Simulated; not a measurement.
# Band extrema and thermoelectric coefficients of HfO2

How do electrons and holes move in HfO2? Find the band edges, their curvature and the transport coefficients against doping.

Method: DFT PBEsol, scalar-relativistic, plane waves, PAW; PAW set soft_1.

**1. The starting structure**

It takes space group Fm-3m (No. 225, cubic). Conventional cell: a = 5.115 Å, b = 5.115 Å, c = 5.115 Å, α = 90.00°, β = 90.00°, γ = 90.00°. Nearest to Hf lie 8 O at 2.21 Å. Nearest to O lie 4 Hf at 2.21 Å. Farther neighbours and most contacts between anions are not listed.

**2. A first look on a coarse mesh**

A cheap first run: it tells metal from semiconductor and sets the mesh and the occupations of what follows.

input.yaml

```yaml
crystal:
  lattice:
    - [0.0, 2.5575, 2.5575]
    - [2.5575, 0.0, 2.5575]
    - [2.5575, 2.5575, 0.0]
  atoms:
    - { symbol: Hf, position: [0.0, 0.0, 0.0] }
    - { symbol: O, position: [0.25, 0.25, 0.25] }
    - { symbol: O, position: [0.75, 0.75, 0.75] }
kpoints:
  mp_grid: { grid: [6, 6, 6] }
hamiltonian:
  xc: pbesol
  pseudopotentials: { kind: paw, paw: { folder: soft_1 }, xc_functional: pbe }
scf:
  occupations: { method: gaussian, width: 0.1 }
output:
  forces: true
  stress: true
  eigenvalues: true
basis:
  ecutwfc: 600.0
```

Command:

```bash
dft run input.yaml --threads 4 --pin off --max-ram 16384MiB --backend cpu --events-out ev --progress --plain --runs-dir out
```

Numbers of over 12 decimals in the logs are rounded to 6 here.

Output:

```text
Engine: dft, aarch64-unknown-linux-gnu
Pseudopotentials: kind: paw
Pseudopotential: Hf, paw, valence charge 26, recommended cutoff 420 eV (normal), soft_1/Hf.paw
Pseudopotential: O, paw, valence charge 6, recommended cutoff 420 eV (normal), soft_1/O.paw
Functional definition: PBEsol
  exchange = pbesol_x
  correlation = pbesol_c
Crystal: 3 atoms, lattice volume = 33.456 Å³
Basis set: ecut = 600 eV, 1139 PW (Γ), exchange–correlation on 60×60×60 points (8 copies of the dense FFT grid, shifted against one another)
Bands: 23, of which v1, the nominal top of the filled ones, is band 19 counted from 1 (18 counted from 0)
Symmetry: 48 space group operations
Space group: Fm-3m (ITA 225), of the structure as read, at distance tolerance 3.2e-5 Å
k-points: 16 of 216
Non-local potential: Hf, projectors of the file, l = 0: 3, l = 1: 2, l = 2: 2, l = 3: 3
Non-local potential: O, projectors of the file, l = 0: 2, l = 1: 2, l = 2: 1
PAW form: soft (Blöchl's): semilocal exchange-correlation on the pseudo side does not see the compensation charge
PAW frozen core: Hf, regenerated for the run's functional, and the local potential with it (the file was generated under x = pbe(κ = 0.804, μ = 0.219515), c = pbe(β = 0.066725))
PAW frozen core: O, regenerated for the run's functional, and the local potential with it (the file was generated under x = pbe(κ = 0.804, μ = 0.219515), c = pbe(β = 0.066725))
PAW one-centre angular grid: Hf, 590 points (default); XC on 64 Gauss nodes
PAW one-centre angular grid: O, 110 points (default); XC on 64 Gauss nodes
Initial density: superposition of atomic densities (chi_scale 0.1, normalization cell, long waves kept (reshape's long-wave potential 0.00 eV rms))
Initial wavefunctions: pseudopotential atomic-orbital guess
Functional: x = pbesol(κ = 0.804, μ = 0.123457), c = pbesol(β = 0.046)
SCF iter   1: F=—  HF=-16726.392077 eV  |F-HF|=—  |Δ(HF+E_count)|=         —  Δρ=9.06e-2  dr2=1.97e0  ethr=3.10e-3  ⟨swp⟩=4.1  Hψ=1347  notcnv=0
preconditioner: auto → none  [insulator: Δε(μ)=2.879 eV  Ē_g=19.056 eV  σ=0.100 eV  W_gap=1.00  n_scr=14 (ndim 8)  ℏωp=38.5 eV  f_vac=0.003  D(μ)=0.00/eV (n_scr^D=0)  ε∞_Penn≈5.1]
SCF iter   2: F=—  HF=-16725.835434 eV  |F-HF|=—  |Δ(HF+E_count)|=   5.57e-1  Δρ=2.80e-2  dr2=1.36e-1  ethr=3.10e-3  ⟨swp⟩=2.7  Hψ=877  notcnv=0
SCF iter   3: F=—  HF=-16725.817465 eV  |F-HF|=—  |Δ(HF+E_count)|=   1.80e-2  Δρ=1.04e-2  dr2=1.87e-2  ethr=3.58e-4  ⟨swp⟩=2.0  Hψ=612  notcnv=0
SCF iter   4: F=—  HF=-16725.813797 eV  |F-HF|=—  |Δ(HF+E_count)|=   3.67e-3  Δρ=4.71e-3  dr2=3.27e-3  ethr=4.92e-5  ⟨swp⟩=2.0  Hψ=736  notcnv=0
SCF iter   5: F=—  HF=-16725.816640 eV  |F-HF|=—  |Δ(HF+E_count)|=   2.84e-3  Δρ=1.43e-3  dr2=5.00e-4  ethr=8.60e-6  ⟨swp⟩=2.1  Hψ=572  notcnv=0
SCF iter   6: F=—  HF=-16725.816427 eV  |F-HF|=—  |Δ(HF+E_count)|=   2.13e-4  Δρ=1.32e-4  dr2=2.63e-6  ethr=1.32e-6  ⟨swp⟩=2.0  Hψ=667  notcnv=0
SCF iter   7: F=—  HF=-16725.816434 eV  |F-HF|=—  |Δ(HF+E_count)|=   7.37e-6  Δρ=2.42e-5  dr2=5.26e-8  ethr=2.63e-10  ⟨swp⟩=3.3  Hψ=1651  notcnv=0
SCF iter   8: F=-16725.816434 eV  HF=-16725.816434 eV  |F-HF|=1.42e-10  |Δ(HF+E_count)|=   4.87e-8  Δρ=1.25e-6  dr2=2.27e-10  ethr=1.38e-10  ⟨swp⟩=2.0  Hψ=1243  notcnv=0
SCF 1 converged in 8 iterations: F = -16725.816434 eV  dr2 = 2.27e-10
  greatest PAW one-centre occupation: 0.999 electrons in one spin orbital (limit 2), on the Hf atom at site 0 (counted from 0), in its partial waves of l = 3
SCF converged after 8 iterations
Free energy (F): -16725.816434 eV
Harris-Foulkes:  -16725.816434 eV  (|F-HF|=1.42e-10)
Internal energy: -16725.816434 eV  (E = F + TS)
E sigma→0 (E₀):  -16725.816434 eV
Fermi energy:    15.968546 eV
--- Per-component energies (eV) ---
  E_band       = -19.006400
  E_kinetic    = 738.473742
  E_local      = -7057.539687  (includes V_loc(G=0)·N_el)
  E_nonlocal   = 176.184362
  E_hartree    = 3354.579165
  E_xc         = -404.874976
  E_vxc        = -434.746913  (∫ρ·V_xc dr)
  E_paw        = -7891.853919  (= ΣΔE_a)
  E_vpaw       = -150.535975  (= ΣTr[D̂ρ^β])
  E_aug_tail   = 0.000405  (compensation charges beyond the density's cutoff)
  E_ewald      = -5642.107159
  E_core_change = 1.321632  (= ΣΔE_core)
  E_smearing   = -0.000000  (= −TS)
  E_closure    = 0.000000  (closes the sum)
  Σ components = -16725.816434   (vs F -16725.816434, Δ=0.00e0)
--- Forces (eV/Å), atoms counted from 1 ---
  atom   1  Hf    -0.00000000     0.00000000     0.00000000
  atom   2  O     -0.00000000     0.00000000     0.00000000
  atom   3  O     -0.00000000    -0.00000000     0.00000000
  max |Σ_I F_I| component: 1.59e-18 eV/Å
--- Stress (GPa, compression-positive) ---
      -10.145555       0.000000      -0.000000
        0.000000     -10.145555       0.000000
        0.000000       0.000000     -10.145555
  P = ⅓ Tr σ = -10.1456 GPa (-101.456 kbar)
--- Band table (eV; the first three rows and the last of 16) ---
  k-point 0: bands = [... 15 lower, 8.8863, 13.5594, 13.5594, 13.5594, 17.8961, 17.8961, 19.5615, 24.2680]
  k-point 1: bands = [... 15 lower, 9.5878, 12.7958, 13.1031, 13.1031, 18.3345, 18.3345, 20.5249, 23.2437]
  k-point 2: bands = [... 15 lower, 10.8867, 11.6063, 12.5030, 12.5030, 18.6832, 18.6832, 20.7475, 23.3513]
  k-point 15: bands = [... 15 lower, 11.1509, 12.0969, 12.7183, 14.0238, 18.4369, 19.3184, 20.7123, 21.3883]
```

Elapsed: 0.63 s, on 4 threads of Arm Neoverse V2, shared host; peak memory 0.32 GiB; 1.6 s of CPU time.

A gap read on the k-mesh alone can miss the band edges.

This step gave:

```yaml
free_energy: -16725.8164 eV
pressure: -10.15 GPa
energy_per_atom: -5575.2721 eV
volume_per_atom: 11.15 Å³/atom
vbm_k: 0, -0.5, -0.5
cbm_k: 0, -0.5, -0.5
gap_on_the_ground_state_mesh: 3.592 eV
direct_gap_on_the_ground_state_mesh: 3.592 eV
```

The cell starts stretched (-10.1 GPa), and the mesh shows a gap of 3.59 eV.

**3. Rough relaxation**

The start is far from rest, so a rough relaxation on the coarse mesh comes first.

Changes to input.yaml since step 2:

```diff
@@ -22 +22,6 @@
   ecutwfc: 600.0
+relax:
+  adjacent_minimum: "off"
+  f_tol: 0.05
+  max_steps: 80
+  cell: { stress_tol: 0.5 }
```

Output:

```text
[...]
Crystal: 3 atoms, lattice volume = 33.456 Å³
Basis set: ecut = 600 eV, 1139 PW (Γ), exchange–correlation on 60×60×60 points (8 copies of the dense FFT grid, shifted against one another)
Bands: 23, of which v1, the nominal top of the filled ones, is band 19 counted from 1 (18 counted from 0)
Symmetry: 48 space group operations
[...]
k-points: 16 of 216
[...]
SCF iter   1: F=—  HF=-16726.392077 eV  |F-HF|=—  |Δ(HF+E_count)|=         —  Δρ=9.06e-2  dr2=1.97e0  ethr=3.10e-3  ⟨swp⟩=4.1  Hψ=1347  notcnv=0
[...]
SCF iter   8: F=-16725.816434 eV  HF=-16725.816434 eV  |F-HF|=1.42e-10  |Δ(HF+E_count)|=   4.87e-8  Δρ=1.25e-6  dr2=2.27e-10  ethr=1.38e-10  ⟨swp⟩=2.0  Hψ=1243  notcnv=0
SCF 1 converged in 8 iterations: F = -16725.816434 eV  dr2 = 2.27e-10
[...]
relax step   1: F+E_penalty+E_count = -16725.81643421 eV  Δ(F+E_penalty+E_count) = +0.000e0 eV  max|allowed force component| = 8.674e-19 eV/Å  Δτ_max = 0.0000 Å  P = -10.146 GPa  Ω = 33.456 Å³  (8 SCF iters, dr2 threshold 1.00e-7 eV, accepted)
Crystal: 3 atoms, lattice volume = 31.801 Å³
Basis set: ecut = 600 eV, 1067 PW (Γ), exchange–correlation on 60×60×60 points (8 copies of the dense FFT grid, shifted against one another)
[...]
iter 1 solved again at ethr=3.63e-5 eV; its pass at ethr=3.10e-3 eV (dr2=1.38e-2 eV) is discarded
[...]
SCF iter   6: F=-16725.859498 eV  HF=-16725.859498 eV  |F-HF|=1.09e-7  |Δ(HF+E_count)|=   2.57e-6  Δρ=2.61e-5  dr2=1.10e-7  ethr=7.89e-10  ⟨swp⟩=2.6  Hψ=1489  notcnv=0
SCF 2 converged in 6 iterations: F = -16725.859498 eV  dr2 = 1.10e-7
relax step   2: F+E_penalty+E_count = -16725.85949815 eV  Δ(F+E_penalty+E_count) = -4.306e-2 eV  max|allowed force component| = 5.108e-18 eV/Å  Δτ_max = 0.0000 Å  P = +2.421 GPa  Ω = 31.801 Å³  energy of the carried Pulay correction = +2.453e-4 eV  (6 SCF iters, dr2 threshold 3.00e-7 eV, accepted)
Crystal: 3 atoms, lattice volume = 32.107 Å³
[...]
SCF iter   5: F=-16725.861585 eV  HF=-16725.861585 eV  |F-HF|=7.73e-8  |Δ(HF+E_count)|=   8.17e-8  Δρ=3.20e-5  dr2=1.61e-7  ethr=7.89e-10  ⟨swp⟩=5.1  Hψ=1575  notcnv=0
SCF 3 converged in 5 iterations: F = -16725.861585 eV  dr2 = 1.61e-7
relax step   3: F+E_penalty+E_count = -16725.86158517 eV  Δ(F+E_penalty+E_count) = -2.087e-3 eV  max|allowed force component| = 1.407e-17 eV/Å  Δτ_max = 0.0000 Å  P = -0.165 GPa  Ω = 32.107 Å³  energy of the carried Pulay correction = +1.990e-4 eV  (5 SCF iters, dr2 threshold 3.00e-7 eV, accepted)
[...]
SCF iter   4: F=-16725.861383 eV  HF=-16725.861383 eV  |F-HF|=1.78e-10  |Δ(HF+E_count)|=   1.39e-8  Δρ=1.21e-6  dr2=1.76e-10  ethr=7.89e-12  ⟨swp⟩=3.8  Hψ=1666  notcnv=0
SCF 4 converged in 4 iterations: F = -16725.861383 eV  dr2 = 1.76e-10
relax step   4: F+E_penalty+E_count = -16725.86138283 eV  Δ(F+E_penalty+E_count) = +2.023e-4 eV  max|allowed force component| = 1.369e-17 eV/Å  Δτ_max = 0.0000 Å  P = -0.166 GPa  Ω = 32.107 Å³  stress off target by 1.66e-1 GPa  SCF on the basis re-selected at this cell (its energy is not comparable with the rows above)  (4 SCF iters)
basis re-selected at this cell: Δ(F+E_penalty+E_count) = +2.023e-4 eV, ΔP = -0.002 GPa vs the last step (what re-selecting the basis moved, of the pressure what is left beyond the Pulay correction that the steps carried, after the strain that the cell walked since its last selection, with what the two solves' SCF thresholds leave and, on support functions, any second-order correction that the steps lacked; it is no m [...]
SCF converged after 4 iterations
Free energy (F): -16725.861383 eV
[...]
Internal energy: -16725.861383 eV  (E = F + TS)
E sigma→0 (E₀):  -16725.861383 eV
Fermi energy:    16.802324 eV
[...]
--- Stress (GPa, compression-positive) ---
       -0.166378      -0.000000      -0.000000
       -0.000000      -0.166378      -0.000000
       -0.000000      -0.000000      -0.166378
  P = ⅓ Tr σ = -0.1664 GPa (-1.664 kbar)
--- Band table (eV; the first three rows and the last of 16) ---
  k-point 0: bands = [... 15 lower, 9.4098, 14.3244, 14.3244, 14.3244, 18.7662, 18.7662, 20.6617, 25.5565]
  k-point 1: bands = [... 15 lower, 10.1720, 13.5562, 13.8417, 13.8417, 19.2440, 19.2440, 21.6091, 24.4529]
  k-point 2: bands = [... 15 lower, 11.5593, 12.3404, 13.2276, 13.2276, 19.6188, 19.6188, 21.7855, 24.5079]
  k-point 15: bands = [... 15 lower, 11.8410, 12.7947, 13.4301, 14.8006, 19.3530, 20.2960, 21.8515, 22.5217]
--- Relaxed structure (3 steps of the walk, 3 accepted, 1 SCFs on fresh bases) ---
  F+E_penalty+E_count = -16725.86138283 eV   max|allowed force component| = 1.369e-17 eV/Å   (the final SCF, on the basis selected at the relaxed cell)
  cell:  # Å, volume = 32.1069 Å³
    - [0, 2.522645, 2.522645]
    - [2.522645, 0, 2.522645]
    - [2.522645, 2.522645, 0]
  atoms:
    - { symbol: Hf, position: [0, 0, 0] }
    - { symbol: O, position: [0.25, 0.25, 0.25] }
    - { symbol: O, position: [0.75, 0.75, 0.75] }
```

It took 1.8 s on 4 threads; peak memory 0.33 GiB; 5.6 s of CPU time.

Relaxation path:

```csv
step,energy less that of the first step (eV),largest force component (eV/Å),pressure (GPa),volume (Å³)
1,0.0000,0.0000,-10.15,33.46
2,-0.0431,0.0000,2.42,31.80
3,-0.0452,0.0000,-0.16,32.11
4*,-0.0449,0.0000,-0.17,32.11
```

Relaxation steps marked * repeat the geometry before them on a plane-wave basis chosen anew for their cell, so energy and pressure can jump there.

Forces are held to the 48 operations that the run works with; a distortion that breaks them can't arise in this run.

```
conventional cell, symmetrised  before  after  change
                         a (Å)   5.115  5.045  -1.4 %
                         b (Å)   5.115  5.045  -1.4 %
                         c (Å)   5.115  5.045  -1.4 %
              volume (Å³/atom)   11.15  10.70  -4.0 %
```

The relaxed structure:

```
Hf O
1.0
     0.00000    2.52264    2.52264
     2.52264    0.00000    2.52264
     2.52264    2.52264    0.00000
Hf O
1 2
Direct
  0.00000 0.00000 0.00000
  0.25000 0.25000 0.25000
  0.75000 0.75000 0.75000
```

Numbers from this step:

```
free energy                         : -16725.8614 eV
pressure                            : -0.1664 GPa
energy per atom                     : -5575.2871 eV
volume per atom                     : 10.70 Å³/atom
gap on the ground-state mesh        : 3.687 eV
direct gap on the ground-state mesh : 3.687 eV
```

The relaxation ends with a pressure of -0.17 GPa.

**4. Relaxation**

Gaps and masses hang on the geometry, which is therefore relaxed at this level first.

input.yaml, the sections that differ from step 3:

```yaml
crystal:
  lattice:
    - [0.0, 2.5226449874, 2.5226449874]
    - [2.5226449874, 0.0, 2.5226449874]
    - [2.5226449874, 2.5226449874, 0.0]
  atoms:
    - { symbol: Hf, position: [0.0, 0.0, 0.0] }
    - { symbol: O, position: [0.25, 0.25, 0.25] }
    - { symbol: O, position: [0.75, 0.75, 0.75] }
scf:
  occupations: { method: gaussian, width: 0.02 }
relax:
  adjacent_minimum: "off"
  f_tol: 0.005
  max_steps: 80
  cell: { stress_tol: 0.05 }
# kpoints, hamiltonian, output, basis: as in step 3
```

Output:

```text
[...]
Crystal: 3 atoms, lattice volume = 32.107 Å³
Basis set: ecut = 600 eV, 1067 PW (Γ), exchange–correlation on 60×60×60 points (8 copies of the dense FFT grid, shifted against one another)
Bands: 23, of which v1, the nominal top of the filled ones, is band 19 counted from 1 (18 counted from 0)
Symmetry: 48 space group operations
[...]
k-points: 16 of 216
[...]
k-point 15: bands = [... 15 lower, 11.8533, 12.8071, 13.4427, 14.8144, 19.3692, 20.3133, 21.8717, 22.5418]
--- Relaxed structure (2 steps of the walk, 2 accepted, 1 SCFs on fresh bases) ---
[...]
cell:  # Å, volume = 32.0839 Å³
    - [0, 2.522043, 2.522043]
    - [2.522043, 0, 2.522043]
    - [2.522043, 2.522043, 0]
  atoms:
    - { symbol: Hf, position: [0, 0, 0] }
    - { symbol: O, position: [0.25, 0.25, 0.25] }
    - { symbol: O, position: [0.75, 0.75, 0.75] }
[key lines of the parts left out:]
SCF converged after 5 iterations
Free energy (F): -16725.861397 eV
Fermi energy:    16.817084 eV
P = ⅓ Tr σ = 0.0234 GPa (0.234 kbar)
```

The job ended after 1.4 s (4 threads; peak memory 0.34 GiB; 4.3 s of CPU time).

Little changed from the start: no atom moved by 0.005 Å and no cell edge by 0.1 %.

This step gave:

```
pressure                            : 0.02342 GPa
volume per atom                     : 10.69 Å³/atom
gap on the ground-state mesh        : 3.689 eV
direct gap on the ground-state mesh : 3.689 eV
```

The value for the gap on the ground-state mesh stays at 3.69 eV, as in step 3 (changed since: smearing width 0.02 eV and other force threshold).

**5. Tight relaxation**

The runs that follow take small differences, which need a base closer to rest than an ordinary relaxation gives.

input.yaml, the sections that differ from step 4:

```yaml
crystal:
  lattice:
    - [0.0, 2.5220428308, 2.5220428308]
    - [2.5220428308, 0.0, 2.5220428308]
    - [2.5220428308, 2.5220428308, 0.0]
  atoms:
    - { symbol: Hf, position: [0.0, 0.0, 0.0] }
    - { symbol: O, position: [0.25, 0.25, 0.25] }
    - { symbol: O, position: [0.75, 0.75, 0.75] }
scf:
  occupations: { method: fixed }
relax:
  adjacent_minimum: "off"
  f_tol: 0.001
  max_steps: 60
  cell: { stress_tol: 0.01 }
# kpoints, hamiltonian, output, basis: as in step 4
```

Output:

```text
[...]
Crystal: 3 atoms, lattice volume = 32.084 Å³
Basis set: ecut = 600 eV, 1067 PW (Γ), exchange–correlation on 60×60×60 points (8 copies of the dense FFT grid, shifted against one another)
Bands: 23, of which v1, the nominal top of the filled ones, is band 19 counted from 1 (18 counted from 0)
Symmetry: 48 space group operations
[...]
k-points: 16 of 216
[...]
k-point 15: bands = [... 15 lower, 11.8515, 12.8053, 13.4409, 14.8124, 19.3669, 20.3108, 21.8688, 22.5389]
--- Relaxed structure (2 steps of the walk, 2 accepted, 1 SCFs on fresh bases) ---
[...]
cell:  # Å, volume = 32.0872 Å³
    - [0, 2.522129, 2.522129]
    - [2.522129, 0, 2.522129]
    - [2.522129, 2.522129, 0]
  atoms:
    - { symbol: Hf, position: [0, 0, 0] }
    - { symbol: O, position: [0.25, 0.25, 0.25] }
    - { symbol: O, position: [0.750000, 0.750000, 0.750000] }
[key lines of the parts left out:]
SCF converged after 7 iterations
Free energy (F): -16725.861396 eV
Fermi energy:    14.970612 eV
P = ⅓ Tr σ = -0.0038 GPa (-0.038 kbar)
```

Elapsed: 1.4 s, on 4 threads; peak memory 0.34 GiB.

Little changed from the start: no atom moved by 0.005 Å and no cell edge by 0.1 %.

Numbers from this step:

| Item | Value |
| --- | --- |
| pressure | -0.003827 GPa |
| volume per atom | 10.70 Å³/atom |

(Part 1 of 3 ends here.)

[Launcher and loader lines and one remark on files are left out of these logs.]

[Logs are printed without paths, hosts, clocks, repeated set-up lines and the standing remarks that a program may print on its own settings, such as how far it seeks lower states.]

[Hosts, paths, dates, database ids (printed as entryN), source tags and the programs' standing remarks are cut or masked in the printed files.]
